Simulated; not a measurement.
## AlPO4 (P3_121): P_Al, q = +2

How does the lattice of AlPO4 (P3_121) respond to P_Al at charge +2, and which states lie at the filling edge? The model is a cell of 72 host atoms with 1 Al taken out and 1 P put in.

Calculated with an electronic-structure code; plane-wave PAW DFT, PBEsol; relaxation and single points of a defect supercell at fixed charge in a uniform background.

### Step 1. Set-up

The cell holds 72 atoms: 11 Al, 13 P and 48 O. Its edges and angles: a = 9.958 Å, b = 9.958 Å, c = 11.022 Å, α = 90.0°, β = 90.0°, γ = 120.0°. It derives from AlPO4 (space group P3_121). Nearest the centre at fractional (0.734, 0.500, 0.333): P55 at 0.00 Å, O52 at 1.74 Å, O67 at 1.74 Å, O65 at 1.75 Å, O44 at 1.75 Å, P41 at 3.11 Å, P60 at 3.11 Å, P23 at 3.11 Å. The cell carries charge +2.

Known beforehand: the electronic dielectric constant, (2.41, 2.41, 2.45), and the static one, 4.71, from a response run on this crystal (DFPT, PBEsol) at that run's own cell.

The cell's shortest repeat is 10.0 Å.

### Step 2. Relaxation, PBEsol

Random displacements of about 0.05 Å break the site symmetry at the start, so that the relaxation can reach a distorted minimum if there is one. Forces are taken at one point at (¼, ¼, ¼). The cell holds 2 electrons fewer than the neutral one, with a uniform background that keeps it neutral on the whole.

qp2.relax/input.yaml

```yaml
crystal:
  lattice:
    - [9.957685, 6.0e-08, 0.0]
    - [-4.97884255, 8.62360814, 0.0]
    - [0.0, 0.0, 11.02217119]
  atoms:
    - { symbol: Al, position: [0.23358586, 0.0, 0.33333333] }
    - { symbol: Al, position: [0.0, 0.23358586, 0.66666667] }
    - { symbol: Al, position: [0.26641414, 0.26641414, 0.0] }
    - { symbol: P, position: [0.23366027, 0.0, 0.83333333] }
    - { symbol: P, position: [0.0, 0.23366027, 0.16666667] }
    - { symbol: P, position: [0.26633973, 0.26633973, 0.5] }
    - { symbol: O, position: [0.12864731, 0.20722959, 0.11620082] }
    - { symbol: O, position: [0.29277041, 0.42141772, 0.44953416] }
    - { symbol: O, position: [0.07858228, 0.37135269, 0.78286749] }
    - { symbol: O, position: [0.42141772, 0.29277041, 0.55046584] }
    - { symbol: O, position: [0.37135269, 0.07858228, 0.21713251] }
    - { symbol: O, position: [0.20722959, 0.12864731, 0.88379918] }
    - { symbol: O, position: [0.20768201, 0.14553231, 0.3975139] }
    - { symbol: O, position: [0.35446769, 0.0621497, 0.73084723] }
    - { symbol: O, position: [0.4378503, 0.29231799, 0.06418056] }
    - { symbol: O, position: [0.0621497, 0.35446769, 0.26915277] }
    - { symbol: O, position: [0.29231799, 0.4378503, 0.93581944] }
    - { symbol: O, position: [0.14553231, 0.20768201, 0.6024861] }
    - { symbol: Al, position: [0.23358586, 0.5, 0.33333333] }
    - { symbol: Al, position: [0.0, 0.73358586, 0.66666667] }
    - { symbol: Al, position: [0.26641414, 0.76641414, 0.0] }
    - { symbol: P, position: [0.23366027, 0.5, 0.83333333] }
    - { symbol: P, position: [0.0, 0.73366027, 0.16666667] }
    - { symbol: P, position: [0.26633973, 0.76633973, 0.5] }
    - { symbol: O, position: [0.12864731, 0.70722959, 0.11620082] }
    - { symbol: O, position: [0.29277041, 0.92141772, 0.44953416] }
    - { symbol: O, position: [0.07858228, 0.87135269, 0.78286749] }
    - { symbol: O, position: [0.42141772, 0.79277041, 0.55046584] }
    - { symbol: O, position: [0.37135269, 0.57858228, 0.21713251] }
    - { symbol: O, position: [0.20722959, 0.62864731, 0.88379918] }
    - { symbol: O, position: [0.20768201, 0.64553231, 0.3975139] }
    - { symbol: O, position: [0.35446769, 0.5621497, 0.73084723] }
    - { symbol: O, position: [0.4378503, 0.79231799, 0.06418056] }
    - { symbol: O, position: [0.0621497, 0.85446769, 0.26915277] }
    - { symbol: O, position: [0.29231799, 0.9378503, 0.93581944] }
    - { symbol: O, position: [0.14553231, 0.70768201, 0.6024861] }
    - { symbol: Al, position: [0.73358586, 0.0, 0.33333333] }
    - { symbol: Al, position: [0.5, 0.23358586, 0.66666667] }
    - { symbol: Al, position: [0.76641414, 0.26641414, 0.0] }
    - { symbol: P, position: [0.73366027, 0.0, 0.83333333] }
    - { symbol: P, position: [0.5, 0.23366027, 0.16666667] }
    - { symbol: P, position: [0.76633973, 0.26633973, 0.5] }
    - { symbol: O, position: [0.62864731, 0.20722959, 0.11620082] }
    - { symbol: O, position: [0.79277041, 0.42141772, 0.44953416] }
    - { symbol: O, position: [0.57858228, 0.37135269, 0.78286749] }
    - { symbol: O, position: [0.92141772, 0.29277041, 0.55046584] }
    - { symbol: O, position: [0.87135269, 0.07858228, 0.21713251] }
    - { symbol: O, position: [0.70722959, 0.12864731, 0.88379918] }
    - { symbol: O, position: [0.70768201, 0.14553231, 0.3975139] }
    - { symbol: O, position: [0.85446769, 0.0621497, 0.73084723] }
    - { symbol: O, position: [0.9378503, 0.29231799, 0.06418056] }
    - { symbol: O, position: [0.5621497, 0.35446769, 0.26915277] }
    - { symbol: O, position: [0.79231799, 0.4378503, 0.93581944] }
    - { symbol: O, position: [0.64553231, 0.20768201, 0.6024861] }
    - { symbol: P, position: [0.73358586, 0.5, 0.33333333] }
    - { symbol: Al, position: [0.5, 0.73358586, 0.66666667] }
    - { symbol: Al, position: [0.76641414, 0.76641414, 0.0] }
    - { symbol: P, position: [0.73366027, 0.5, 0.83333333] }
    - { symbol: P, position: [0.5, 0.73366027, 0.16666667] }
    - { symbol: P, position: [0.76633973, 0.76633973, 0.5] }
    - { symbol: O, position: [0.62864731, 0.70722959, 0.11620082] }
    - { symbol: O, position: [0.79277041, 0.92141772, 0.44953416] }
    - { symbol: O, position: [0.57858228, 0.87135269, 0.78286749] }
    - { symbol: O, position: [0.92141772, 0.79277041, 0.55046584] }
    - { symbol: O, position: [0.87135269, 0.57858228, 0.21713251] }
    - { symbol: O, position: [0.70722959, 0.62864731, 0.88379918] }
    - { symbol: O, position: [0.70768201, 0.64553231, 0.3975139] }
    - { symbol: O, position: [0.85446769, 0.5621497, 0.73084723] }
    - { symbol: O, position: [0.9378503, 0.79231799, 0.06418056] }
    - { symbol: O, position: [0.5621497, 0.85446769, 0.26915277] }
    - { symbol: O, position: [0.79231799, 0.9378503, 0.93581944] }
    - { symbol: O, position: [0.64553231, 0.70768201, 0.6024861] }
  host:
    repeats: [2, 2, 1]
    atoms:
      - { symbol: Al, position: [0.46717172, 0.0, 0.33333333] }
      - { symbol: Al, position: [0.0, 0.46717172, 0.66666667] }
      # ... 16 more atoms of the perfect host
total_charge: 2
basis:
  ecutwfc: 420
  xc_grid: 2
hamiltonian:
  xc: pbesol
kpoints:
  mp_grid: { grid: [1, 1, 1], shift: [0.25, 0.25, 0.25] }
scf:
  occupations: { method: fixed }
  max_iter: 100
output:
  forces: true
  charged_corrections:
    epsilon: [2.41, 2.41, 2.45]
    static_epsilon: 4.71
    defect_position: [0.733586, 0.5, 0.333333]
relax:
  f_tol: 0.02
  max_steps: 80
  random_displacement: { amplitude: 0.05, seed: 3027 }
checkpoint:
  write: "../qp2.relax.run"
  compress: false
  write_wavefunctions: true
  write_every: 100000
```

The run is started by

```console
$ dft run input.yaml --threads 4 --pin off --max-ram 7536MiB --backend cpu --events-out ev --progress --plain --runs-dir out
```

Numbers of over 12 decimals in the logs are rounded to 6 here.

Log:

```text
[... repeated set-up lines and file paths are left out, and long positions are rounded to six places ...]
Engine: dft, x86_64-unknown-linux-gnu
Pseudopotentials: kind: paw
Pseudopotential: Al, paw, valence charge 3, recommended cutoff 420 eV (normal), Al.paw
Pseudopotential: P, paw, valence charge 5, recommended cutoff 420 eV (normal), P.paw
Pseudopotential: O, paw, valence charge 6, recommended cutoff 420 eV (normal), O.paw
Functional definition: PBEsol
  exchange = pbesol_x
  correlation = pbesol_c
Crystal: 72 atoms, lattice volume = 946.487 Å³
Basis set: ecut = 420 eV, 18493 PW (Γ), exchange–correlation on 144×144×150 points (8 copies of the dense FFT grid, shifted against one another)
Bands: 264, of which v1, the nominal top of the filled ones, is band 192 counted from 1 (191 counted from 0)
Symmetry: 1 space group operations
k-points: 1
Non-local potential: Al, projectors of the file, l = 0: 2, l = 1: 2, l = 2: 1
Non-local potential: P, projectors of the file, l = 0: 2, l = 1: 2, l = 2: 2
Non-local potential: O, projectors of the file, l = 0: 2, l = 1: 2, l = 2: 1
PAW form: soft (Blöchl's): semilocal exchange-correlation on the pseudo side does not see the compensation charge
PAW frozen core: Al, regenerated for the run's functional, and the local potential with it (the file was generated under x = pbe(κ = 0.804, μ = 0.219515), c = pbe(β = 0.066725))
PAW frozen core: P, regenerated for the run's functional, and the local potential with it (the file was generated under x = pbe(κ = 0.804, μ = 0.219515), c = pbe(β = 0.066725))
PAW frozen core: O, regenerated for the run's functional, and the local potential with it (the file was generated under x = pbe(κ = 0.804, μ = 0.219515), c = pbe(β = 0.066725))
PAW one-centre angular grid: Al, 110 points (default); XC on 64 Gauss nodes
PAW one-centre angular grid: P, 110 points (default); XC on 64 Gauss nodes
PAW one-centre angular grid: O, 110 points (default); XC on 64 Gauss nodes
Initial density: superposition of atomic densities (neutral atoms scaled as one to the charged cell's electrons: chi_scale 0, normalization atom), corrected by the library's trained network
Initial wavefunctions: pseudopotential atomic-orbital guess
Functional: x = pbesol(κ = 0.804, μ = 0.123457), c = pbesol(β = 0.046)
SCF iter   1: F=—  HF=-42380.641101 eV  |F-HF|=—  |Δ(HF+E_count)|=         —  Δρ=1.38e-2  dr2=4.46e0  ethr=1.77e-3  ⟨swp⟩=6.0  Hψ=964  notcnv=0  defer=70
preconditioner: auto → Resta (q_TF=auto, 2.347 Å⁻¹)  ε∞=3.0  [insulator: Δε(μ)=2.438 eV  Ē_g=16.646 eV  n_scr=212 (ndim 8)  ℏωp=23.7 eV  f_vac=0.129  ε∞_Penn≈3.0]
SCF iter   2: F=—  HF=-42379.319979 eV  |F-HF|=—  |Δ(HF+E_count)|=    1.32e0  Δρ=6.68e-3  dr2=7.60e-1  ethr=1.16e-3  ⟨swp⟩=4.0  Hψ=425  notcnv=0  defer=70
SCF iter   3: F=—  HF=-42379.046907 eV  |F-HF|=—  |Δ(HF+E_count)|=   2.73e-1  Δρ=2.77e-3  dr2=9.35e-2  ethr=1.98e-4  ⟨swp⟩=4.0  Hψ=470  notcnv=0  defer=70
SCF iter   4: F=—  HF=-42379.022524 eV  |F-HF|=—  |Δ(HF+E_count)|=   2.44e-2  Δρ=2.09e-3  dr2=3.77e-2  ethr=2.44e-5  ⟨swp⟩=4.0  Hψ=394  notcnv=0  defer=70
SCF iter   5: F=—  HF=-42379.020407 eV  |F-HF|=—  |Δ(HF+E_count)|=   2.12e-3  Δρ=1.15e-3  dr2=1.96e-2  ethr=9.81e-6  ⟨swp⟩=4.0  Hψ=467  notcnv=0  defer=70
SCF iter   6: F=—  HF=-42379.016679 eV  |F-HF|=—  |Δ(HF+E_count)|=   3.73e-3  Δρ=4.63e-4  dr2=5.55e-3  ethr=5.11e-6  ⟨swp⟩=3.0  Hψ=345  notcnv=0  defer=70
SCF iter   7: F=—  HF=-42379.014626 eV  |F-HF|=—  |Δ(HF+E_count)|=   2.05e-3  Δρ=4.01e-4  dr2=2.95e-3  ethr=1.45e-6  ⟨swp⟩=2.0  Hψ=292  notcnv=0  defer=70
SCF iter   8: F=—  HF=-42379.014483 eV  |F-HF|=—  |Δ(HF+E_count)|=   1.43e-4  Δρ=9.96e-5  dr2=1.31e-4  ethr=7.67e-7  ⟨swp⟩=1.0  Hψ=196  notcnv=0  defer=70
SCF iter   9: F=—  HF=-42379.014473 eV  |F-HF|=—  |Δ(HF+E_count)|=   1.02e-5  Δρ=3.99e-5  dr2=2.17e-5  ethr=3.41e-8  ⟨swp⟩=2.0  Hψ=386  notcnv=0  defer=70
SCF iter  10: F=-42379.014470 eV  HF=-42379.014476 eV  |F-HF|=6.71e-6  |Δ(HF+E_count)|=   3.16e-6  Δρ=2.32e-5  dr2=9.69e-6  ethr=2.60e-9  ⟨swp⟩=5.0  Hψ=797  notcnv=0
SCF 1 converged in 10 iterations: F = -42379.014470 eV  dr2 = 9.69e-6
  greatest PAW one-centre occupation: 0.867 electrons in one spin orbital (limit 2), on the O atom at site 65 (counted from 0), in its partial waves of l = 0
relax step   1: F+E_penalty+E_count = -42379.01446955 eV  Δ(F+E_penalty+E_count) = +0.000e0 eV  max|allowed force component| = 1.015e1 eV/Å  Δτ_max = 0.0000 Å  (10 SCF iters, dr2 threshold 1.00e-5 eV, accepted)
[... the SCF cycles and remarks between the steps are left out from here to the last step ...]
relax step   2: F+E_penalty+E_count = -42382.50539731 eV  Δ(F+E_penalty+E_count) = -3.491e0 eV  max|allowed force component| = 6.814e0 eV/Å  Δτ_max = 0.0909 Å  (6 SCF iters, dr2 threshold 1.00e-4 eV, accepted)
relax step   3: F+E_penalty+E_count = -42385.79397745 eV  Δ(F+E_penalty+E_count) = -3.289e0 eV  max|allowed force component| = 1.773e0 eV/Å  Δτ_max = 0.2000 Å  (7 SCF iters, dr2 threshold 1.00e-4 eV, accepted)
relax step   4: F+E_penalty+E_count = -42386.03323965 eV  Δ(F+E_penalty+E_count) = -2.393e-1 eV  max|allowed force component| = 1.395e-1 eV/Å  Δτ_max = 0.0785 Å  (6 SCF iters, dr2 threshold 1.00e-4 eV, accepted)
relax step   5: F+E_penalty+E_count = -42386.04544993 eV  Δ(F+E_penalty+E_count) = -1.221e-2 eV  max|allowed force component| = 1.019e-1 eV/Å  Δτ_max = 0.0621 Å  (7 SCF iters, dr2 threshold 1.22e-6 eV, accepted)
relax step   6: F+E_penalty+E_count = -42386.04840443 eV  Δ(F+E_penalty+E_count) = -2.955e-3 eV  max|allowed force component| = 1.569e-2 eV/Å  Δτ_max = 0.0180 Å  (6 SCF iters, dr2 threshold 6.50e-7 eV, accepted)
iter 1 solved again at ethr=7.59e-11 eV; its pass at ethr=3.10e-3 eV (dr2=2.92e-7 eV) is discarded
SCF iter   1: F=—  HF=-42386.048399 eV  |F-HF|=—  |Δ(HF+E_count)|=         —  Δρ=6.18e-6  dr2=2.90e-7  ethr=7.59e-11  ⟨swp⟩=1.0  Hψ=601  notcnv=0  defer=70
SCF iter   2: F=-42386.048405 eV  HF=-42386.048404 eV  |F-HF|=8.23e-8  |Δ(HF+E_count)|=   5.04e-6  Δρ=2.19e-6  dr2=5.92e-8  ethr=2.60e-11  ⟨swp⟩=3.0  Hψ=931  notcnv=0
SCF 7 converged in 2 iterations: F = -42386.048405 eV  dr2 = 5.92e-8
relax step   7: F+E_penalty+E_count = -42386.04840454 eV  Δ(F+E_penalty+E_count) = -1.140e-7 eV  max|allowed force component| = 1.568e-2 eV/Å  Δτ_max = 0.0000 Å  (2 SCF iters, accepted)
NSCF: frozen V_eff on 1 k-points
the band table was solved once a step of the walk had ended and its energy, with any forces and stress, was formed, with the checks that follow a solve (1420 applications of the Hamiltonian). They found nothing against the state; [...]
SCF converged after 2 iterations
Free energy (F): -42386.048405 eV
Harris-Foulkes:  -42386.048404 eV  (|F-HF|=8.23e-8)
Internal energy: -42386.048405 eV  (E = F + TS)
E sigma→0 (E₀):  -42386.048405 eV
Fermi energy:    2.212543 eV
--- Per-component energies (eV) ---
  E_band       = -1936.485258
  E_kinetic    = 9793.886304
  E_local      = -25188.357080  (includes V_loc(G=0)·N_el)
  E_nonlocal   = 2826.092133
  E_hartree    = 9071.495210
  E_xc         = -4734.961975
  E_vxc        = -5610.344441  (∫ρ·V_xc dr)
  E_paw        = -19558.139170  (= ΣΔE_a)
  E_vpaw       = -1900.873994  (= ΣTr[D̂ρ^β])
  E_aug_tail   = 0.121401  (compensation charges beyond the density's cutoff)
  E_ewald      = -14598.688825
  E_core_change = 2.503598  (= ΣΔE_core)
  E_smearing   = -0.000000  (= −TS)
  E_closure    = -0.000000  (closes the sum)
  E_deformation_potential = 22.530101  (in the stress; not in F)
  Σ components = -42386.048405   (vs F -42386.048405, Δ=0.00e0)
--- Forces (eV/Å), atoms counted from 1 ---
  atom   1  Al     0.00147992    -0.00491661     0.00053391
  atom   2  Al     0.00156007    -0.00709562    -0.01052112
  [... 20 atoms left out ...]
  atom  23  P     -0.00656501     0.00353330    -0.01547892
  [... 10 atoms left out ...]
  atom  34  O      0.00899186     0.00573082     0.00191166
  [... 6 atoms left out ...]
  atom  41  P      0.00420193     0.00059230    -0.00483263
  atom  42  P     -0.00649323    -0.00529950     0.01201924
  [... 1 atom left out ...]
  atom  44  O      0.00106539     0.00449622    -0.00015283
  [... 7 atoms left out ...]
  atom  52  O     -0.00156199    -0.00006488    -0.00015977
  [... 2 atoms left out ...]
  atom  55  P     -0.01567767    -0.00429965     0.00044776
  [... 4 atoms left out ...]
  atom  60  P      0.00329663    -0.00106053     0.00251871
  [... 4 atoms left out ...]
  atom  65  O      0.00166939    -0.00455073     0.00338952
  [... 1 atom left out ...]
  atom  67  O     -0.00183606     0.00425267     0.00155763
  [... 5 atoms left out ...]
  max |Σ_I F_I| component: 8.98e-5 eV/Å
--- Charged-cell corrections in eV (Makov–Payne, q = +2.000 e, ε = 4.710) ---
  F (periodic)     = -42386.048405  (uncorrected; the corrections below are reported, never added to it)
  E_corr1          = +1.762961  (monopole, q²α_M/2εL)
  F Makov-Payne    = -42384.285443  (F + E_corr1; no measured alignment; for a localised charge, not one spread in a band: unchecked)
  no potential alignment in this run, which stands beside a crystal: run the host's input off dft write-host-input, and read the two finished runs by dft place-levels (neither reads a slab, a wire or a sheet, whose cell leaves a vacuum)
--- Band table (eV) ---
  k-point 0: bands = ["-20.3419", "-18.9095", "-18.8712", "-18.8591", [... 256 left out ...] "13.3660", "13.4158", "13.4723", "13.5205"]
--- Relaxed structure (7 steps of the walk, 7 accepted, 0 SCFs on fresh bases) ---
  F+E_penalty+E_count = -42386.04840454 eV   max|allowed force component| = 1.568e-2 eV/Å
  atoms:
    - { symbol: Al, position: [0.240129, 0.007110, 0.340540] }
    - { symbol: Al, position: [-0.003260, 0.237582, 0.669325] }
    [... 20 atoms left out ...]
    - { symbol: P, position: [0.003803, 0.739306, 0.168810] }
    [... 10 atoms left out ...]
    - { symbol: O, position: [0.072531, 0.857715, 0.269788] }
    [... 6 atoms left out ...]
    - { symbol: P, position: [0.511418, 0.242215, 0.166077] }
    - { symbol: P, position: [0.764865, 0.261286, 0.496800] }
    [... 1 atom left out ...]
    - { symbol: O, position: [0.799447, 0.424410, 0.429100] }
    [... 7 atoms left out ...]
    - { symbol: O, position: [0.592323, 0.379619, 0.272234] }
    [... 2 atoms left out ...]
    - { symbol: P, position: [0.745434, 0.499904, 0.332683] }
    [... 4 atoms left out ...]
    - { symbol: P, position: [0.768872, 0.757302, 0.499431] }
    [... 4 atoms left out ...]
    - { symbol: O, position: [0.873922, 0.576072, 0.235599] }
    [... 1 atom left out ...]
    - { symbol: O, position: [0.711552, 0.619135, 0.393694] }
    [... 5 atoms left out ...]
```

It took 53 s on 4 threads of Intel Xeon 6975P-C (Granite Rapids), shared host; peak memory 1.7 GiB; 3.1 min of CPU time.

Step by step:

| step | energy less that of the first step (eV) | largest force component (eV/Å) |
| --- | --- | --- |
| 1 | 0.0000 | 10.1515 |
| 2 | -3.4909 | 6.8142 |
| 3 | -6.7795 | 1.7730 |
| 4 | -7.0188 | 0.1395 |
| 5 | -7.0310 | 0.1019 |
| 6 | -7.0339 | 0.0157 |
| 7 | -7.0339 | 0.0157 |

The atoms that moved most (Å, from the sites as typed, ahead of the random displacement, the mean shift of all atoms taken out):

| atom | dx | dy | dz | length |
| --- | --- | --- | --- | --- |
| O62 | 0.105 | -0.200 | -0.200 | 0.302 |
| O11 | 0.100 | 0.195 | 0.194 | 0.293 |
| O67 | 0.175 | -0.228 | -0.036 | 0.290 |
| O52 | 0.180 | 0.217 | 0.040 | 0.285 |
| O54 | -0.131 | 0.115 | -0.149 | 0.230 |
| O44 | 0.057 | 0.026 | -0.220 | 0.228 |
| O69 | -0.127 | -0.102 | 0.147 | 0.219 |
| O65 | 0.043 | -0.022 | 0.209 | 0.215 |

The largest force component ends at 0.0157 eV/Å, within the tolerance of 0.02 eV/Å. The energy fell by 7.03 eV, counted from the randomly displaced start.

Neighbours of P55 at the end:

| atom | distance (Å) |
| --- | --- |
| O67 | 1.541 |
| O52 | 1.542 |
| O65 | 1.545 |
| O44 | 1.545 |
| P60 | 3.067 |
| P41 | 3.067 |
| P42 | 3.068 |
| P23 | 3.071 |

(Continued in part 2 of 2.)

[Logs are printed without paths, hosts, clocks, repeated set-up lines and the standing remarks that a program may print on its own settings, such as how far it seeks lower states.]

[Hosts, paths, dates, database ids (printed as entryN), source tags and the programs' standing remarks are cut or masked in the printed files.]

[A defect's name tells the site on which it was built; relaxed atoms can leave that site.]

[For some hosts the program warned that the k-mesh of the response run may be too coarse for force constants and the static dielectric constant; such warnings are not shown here.]
